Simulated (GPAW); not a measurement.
## How GaP absorbs and reflects light

Aim: the dielectric function of GaP, and the optical constants that follow from it.

Main program and level: GPAW 26.7.0; DFT, PBE, plane-wave PAW (GPAW data sets), scalar-relativistic, RPA, optical limit.

This is a report of a sequence of runs, with most program output left out.

### Step 1. Set-up

The structure is cubic, space group F-43m (No. 216). The conventional cell has a = 5.339 Å, b = 5.339 Å, c = 5.339 Å, α = 90.00°, β = 90.00°, γ = 90.00°. Nearest to Ga lie 4 P at 2.31 Å. P has 4 Ga at 2.31 Å nearest. Farther neighbours are not listed.

### Step 2. Ground state

The self-consistent density comes first; it also tells whether there is a gap, which decides the occupations and the need for a Drude term.

This step: DFT, PBE, plane-wave PAW (GPAW data sets), scalar-relativistic, ground state (GPAW 26.7.0).

gs.py

```python
from ase import Atoms
from ase.dft.bandgap import bandgap
from gpaw import GPAW, PW, FermiDirac

atoms = Atoms(['Ga', 'P'],
              cell=[[0.000000000000, 2.669617042800, 2.669617042800],
                    [2.669617042800, 0.000000000000, 2.669617042800],
                    [2.669617042800, 2.669617042800, 0.000000000000]],
              scaled_positions=[[0.000000000000, 0.000000000000, 0.000000000000],
                                [0.750000000000, 0.750000000000, 0.750000000000]],
              pbc=[True, True, True])
atoms.calc = GPAW(mode=PW(500), xc='PBE', kpts={'size': (7, 7, 7), 'gamma': True},
                  occupations=FermiDirac(0.05), maxiter=150, txt='gs.txt')
print('energy (eV)', atoms.get_potential_energy())
print('Fermi level (eV)', atoms.calc.get_fermi_level())
print('valence electrons', atoms.calc.get_number_of_electrons())
print('gap (eV)', bandgap(atoms.calc, output=None)[0])
print('direct gap (eV)', bandgap(atoms.calc, direct=True, output=None)[0])
atoms.calc.write('gs.gpw')
```

Command:

```bash
OMP_NUM_THREADS=1 python gs.py
```

Run time: 2.7 s. Hardware: 1 thread of Arm Neoverse V2, shared host; peak memory 0.13 GiB.

Numbers from this step:

| Quantity | Value |
| --- | --- |
| energy | -8.913 eV |
| Fermi energy | 6.362 eV |
| gap on the k-mesh | 1.498 eV |
| direct gap on the mesh | 2.422 eV |
| electrons | 8 |

There is a gap, 1.50 eV on this mesh (points off the mesh can give less), so no carriers' term is needed.

### Step 3. Bands for the response

The response needs many more empty bands than the density does.

This step: DFT, PBE, plane-wave PAW (GPAW data sets), scalar-relativistic, bands at fixed density (GPAW 26.7.0).

nscf.py

```python
from ase.dft.bandgap import bandgap
from gpaw import GPAW, FermiDirac

calc = GPAW('gs.gpw').fixed_density(kpts={'size': (11, 11, 11), 'gamma': True}, nbands=30, convergence={'bands': 24},
                                    occupations=FermiDirac(0.001), txt='nscf.txt')
print('gap (eV)', bandgap(calc, output=None)[0])
print('direct gap (eV)', bandgap(calc, direct=True, output=None)[0])
print('top band over the Fermi level (eV)', min(calc.get_eigenvalues(kpt=k)[23] for k in range(len(calc.get_ibz_k_points()))) - calc.get_fermi_level())
calc.write('full.gpw', mode='all')
```

Command:

```bash
OMP_NUM_THREADS=1 python nscf.py
```

Wall time 16 s (1 thread); peak memory 0.17 GiB.

This step gave:

- gap on the k-mesh: 1.503 eV

### Step 4. Spectrum

With the density converged, the vertical transitions are summed over the zone.

This step: DFT, PBE, plane-wave PAW (GPAW data sets), scalar-relativistic, RPA, optical limit (GPAW 26.7.0).

df.py

```python
from gpaw.response.df import DielectricFunction

df = DielectricFunction('full.gpw', frequencies={'type': 'nonlinear', 'domega0': 0.03, 'omega2': 8},
                        ecut=50,
                        eta=0.15,
                        nbands=24,
                        txt='df.txt')
for direction in ['x']:
    df.get_dielectric_function(xc='RPA', direction=direction, filename=f'df_{direction}.csv')
```

Command:

```bash
OMP_NUM_THREADS=1 python df.py
```

Wall time 2.8 s (1 thread); peak memory 0.21 GiB.

This step gave:

* electronic dielectric constant ε∞, mean over x, y and z (by symmetry where fewer were run): 9.310
* main peak of Im epsilon, first axis: 4.615 eV

The Im ε, E ∥ x has structure finer than the step of the table below, so its rows give means over 0.5 eV, whole bins alone (the curve runs from 0 to 14.0 eV). Peaks (eV: height): 4.61: 26.6, 5.56: 17.0.

Values under the direct gap are tails of Lorentzian lines. Table of Im ε, E ∥ x by photon energy; means over each step:

photon energy (eV), Im ε, E ∥ x and a bar:
```
      0.5        0.1 
      1.0        0.1 
      1.5        0.3 
      2.0        0.6 #
      2.5        1.5 ##
      3.0        6.8 #########
      3.5        8.8 ############
      4.0       13.4 ###################
      4.5       21.5 ##############################
      5.0       13.7 ###################
      5.5       14.7 #####################
      6.0       11.3 ################
      6.5        5.8 ########
      7.0        5.1 #######
      7.5        4.3 ######
      8.0        3.4 #####
      8.5        2.9 ####
      9.0        2.2 ###
      9.5        1.9 ###
     10.0        1.8 ##
     10.5        1.6 ##
     11.0        1.4 ##
     11.5        1.0 #
     12.0        0.9 #
     12.5        0.8 #
     13.0        0.7 #
     13.5        0.6 #
```

Table of Re ε, E ∥ x by photon energy:

| photon energy (eV) | Re ε, E ∥ x |
| --- | --- |
| 0.0 | 9.31 |
| 0.5 | 9.42 |
| 1.0 | 9.75 |
| 1.5 | 10.4 |
| 2.0 | 11.6 |
| 2.5 | 13.5 |
| 3.0 | 17.5 |
| 3.5 | 14.4 |
| 4.0 | 14.3 |
| 4.5 | 11.7 |
| 5.0 | -2.74 |
| 5.5 | 0.689 |
| 6.0 | -7.48 |
| 6.5 | -4.62 |
| 7.0 | -3.73 |
| 7.5 | -2.79 |
| 8.0 | -3.42 |
| 8.5 | -2.30 |
| 9.0 | -2.66 |
| 9.5 | -1.65 |
| 10.0 | -1.66 |
| 10.5 | -1.61 |
| 11.0 | -1.29 |
| 11.5 | -1.41 |
| 12.0 | -0.955 |
| 12.5 | -0.900 |
| 13.0 | -0.790 |
| 13.5 | -0.622 |

The reflectivity at normal incidence, E ∥ x has structure finer than the step of the table below, so its rows give means over 0.5 eV, whole bins alone (the curve runs from 0 to 14.0 eV). Peaks (eV: height): 4.75: 58.1, 6.23: 65.1, 8.09: 56.0, 9.15: 57.4, 10.74: 50.8, 11.40: 56.0, 12.34: 50.5.

The reflectivity at normal incidence, E ∥ x by photon energy; means over each step:

| photon energy (eV) | reflectivity at normal incidence, E ∥ x (%) |
| --- | --- |
| 0.5 | 25.9 |
| 1.0 | 26.5 |
| 1.5 | 27.8 |
| 2.0 | 30.0 |
| 2.5 | 33.3 |
| 3.0 | 38.9 |
| 3.5 | 38.1 |
| 4.0 | 42.8 |
| 4.5 | 51.3 |
| 5.0 | 50.4 |
| 5.5 | 49.3 |
| 6.0 | 60.6 |
| 6.5 | 57.7 |
| 7.0 | 53.7 |
| 7.5 | 50.7 |
| 8.0 | 54.7 |
| 8.5 | 49.8 |
| 9.0 | 55.8 |
| 9.5 | 47.5 |
| 10.0 | 46.8 |
| 10.5 | 48.3 |
| 11.0 | 46.5 |
| 11.5 | 54.1 |
| 12.0 | 49.0 |
| 12.5 | 48.6 |
| 13.0 | 48.2 |
| 13.5 | 45.5 |

The refractive index n and extinction k by photon energy:

| photon energy (eV) | n | k |
| --- | --- | --- |
| 0.0 | 3.05 | 0 |
| 0.5 | 3.07 | 0.0105 |
| 1.0 | 3.12 | 0.0230 |
| 1.5 | 3.23 | 0.0411 |
| 2.0 | 3.41 | 0.0771 |
| 2.5 | 3.68 | 0.207 |
| 3.0 | 4.26 | 0.844 |
| 3.5 | 3.95 | 1.08 |
| 4.0 | 4.15 | 1.69 |
| 4.5 | 4.32 | 2.64 |
| 5.0 | 2.23 | 2.78 |
| 5.5 | 2.94 | 2.82 |
| 6.0 | 1.84 | 3.30 |
| 6.5 | 1.15 | 2.44 |
| 7.0 | 1.14 | 2.24 |
| 7.5 | 1.06 | 1.98 |
| 8.0 | 0.833 | 2.03 |
| 8.5 | 0.852 | 1.74 |
| 9.0 | 0.627 | 1.75 |
| 9.5 | 0.688 | 1.46 |
| 10.0 | 0.649 | 1.44 |
| 10.5 | 0.596 | 1.40 |
| 11.0 | 0.571 | 1.27 |
| 11.5 | 0.387 | 1.25 |
| 12.0 | 0.407 | 1.06 |
| 12.5 | 0.390 | 1.03 |
| 13.0 | 0.357 | 0.958 |
| 13.5 | 0.345 | 0.861 |

The Im ε, E ∥ x has structure finer than the step of the table below, so its rows give means over 0.5 eV, whole bins alone (the curve runs from 0 to 14.0 eV). Peaks (eV: height): without local fields 4.61: 31.0, 5.51: 20.3; with local fields 4.61: 26.6, 5.56: 17.0.

Values under the direct gap are tails of Lorentzian lines. The Im ε, E ∥ x by photon energy; means over each step:

| photon energy (eV) | without local fields | with local fields |
| --- | --- | --- |
| 0.5 | 0.0730 | 0.0653 |
| 1.0 | 0.162 | 0.146 |
| 1.5 | 0.299 | 0.270 |
| 2.0 | 0.609 | 0.560 |
| 2.5 | 1.64 | 1.55 |
| 3.0 | 7.20 | 6.83 |
| 3.5 | 9.63 | 8.83 |
| 4.0 | 16.0 | 13.4 |
| 4.5 | 25.7 | 21.5 |
| 5.0 | 15.6 | 13.7 |
| 5.5 | 17.5 | 14.7 |
| 6.0 | 11.6 | 11.3 |
| 6.5 | 6.35 | 5.77 |
| 7.0 | 5.38 | 5.06 |
| 7.5 | 4.43 | 4.27 |
| 8.0 | 3.36 | 3.38 |
| 8.5 | 3.09 | 2.93 |
| 9.0 | 2.08 | 2.18 |
| 9.5 | 1.97 | 1.91 |
| 10.0 | 1.72 | 1.84 |
| 10.5 | 1.38 | 1.60 |
| 11.0 | 1.19 | 1.43 |
| 11.5 | 0.793 | 1.05 |
| 12.0 | 0.756 | 0.890 |
| 12.5 | 0.642 | 0.807 |
| 13.0 | 0.538 | 0.685 |
| 13.5 | 0.487 | 0.608 |

From ε follow the optical constants at some laser and lamp lines:

| wavelength (nm) | n | k | R (%) | 1/α |
| --- | --- | --- | --- | --- |
| 1550 | 3.10 | 0.018 | 26.2 | 7.0 µm |
| 1064 | 3.15 | 0.028 | 26.9 | 3.0 µm |
| 800 | 3.24 | 0.043 | 27.9 | 1.5 µm |
| 405 | 4.23 | 1.041 | 40.5 | 31 nm |
| 365 | 3.80 | 1.000 | 36.8 | 29 nm |
| 308 | 4.13 | 1.747 | 43.8 | 14 nm |
| 193 | 1.11 | 2.531 | 59.2 | 6.1 nm |

Below the direct gap, k and the depth come from the tails of the Lorentzian lines, not from transitions.

Rows near the edge hang on the gap, which this functional as a rule makes too small, and phonon-assisted absorption is left out.

### Step 5. Summary of results

| Property | Result |
| --- | --- |
| electronic dielectric constant ε∞, mean over x, y and z (by symmetry where fewer were run) (RPA) | 9.31 |
| main peak of Im epsilon, first axis | 4.61 eV |

In words: At this level (PBE, RPA) GaP has ε∞ = 9.31 and n = 3.10 at 1550 nm, and Im ε peaks at 4.6 eV. On the mesh the gap is 1.50 eV and the least direct gap 2.42 eV, so on this mesh the band edges lie at different points. Local fields change the static value along x from 10.23 to 9.31 (-9 %). Distinct maxima of Im ε, read by a parabola through the highest points, lie at 3.15 eV (10), 4.61 eV (27) and 5.55 eV (17). Excitons and phonon-assisted transitions are missing; PBE gaps are as a rule too small, which pulls the onset down and ε∞ up. The sum runs over mesh points, so small or evenly spaced maxima can still be ripples of the mesh. The atoms keep their fractional positions in the strained cell; they aren't relaxed.

[Machine, clock and banner lines and Python warnings are left out of the logs.]

[Logs are printed without paths, hosts, clocks, repeated set-up lines and the standing remarks that a program may print on its own settings, such as how far it seeks lower states.]

[Hosts, paths, dates, database ids (printed as entryN), source tags and the programs' standing remarks are cut or masked in the printed files.]
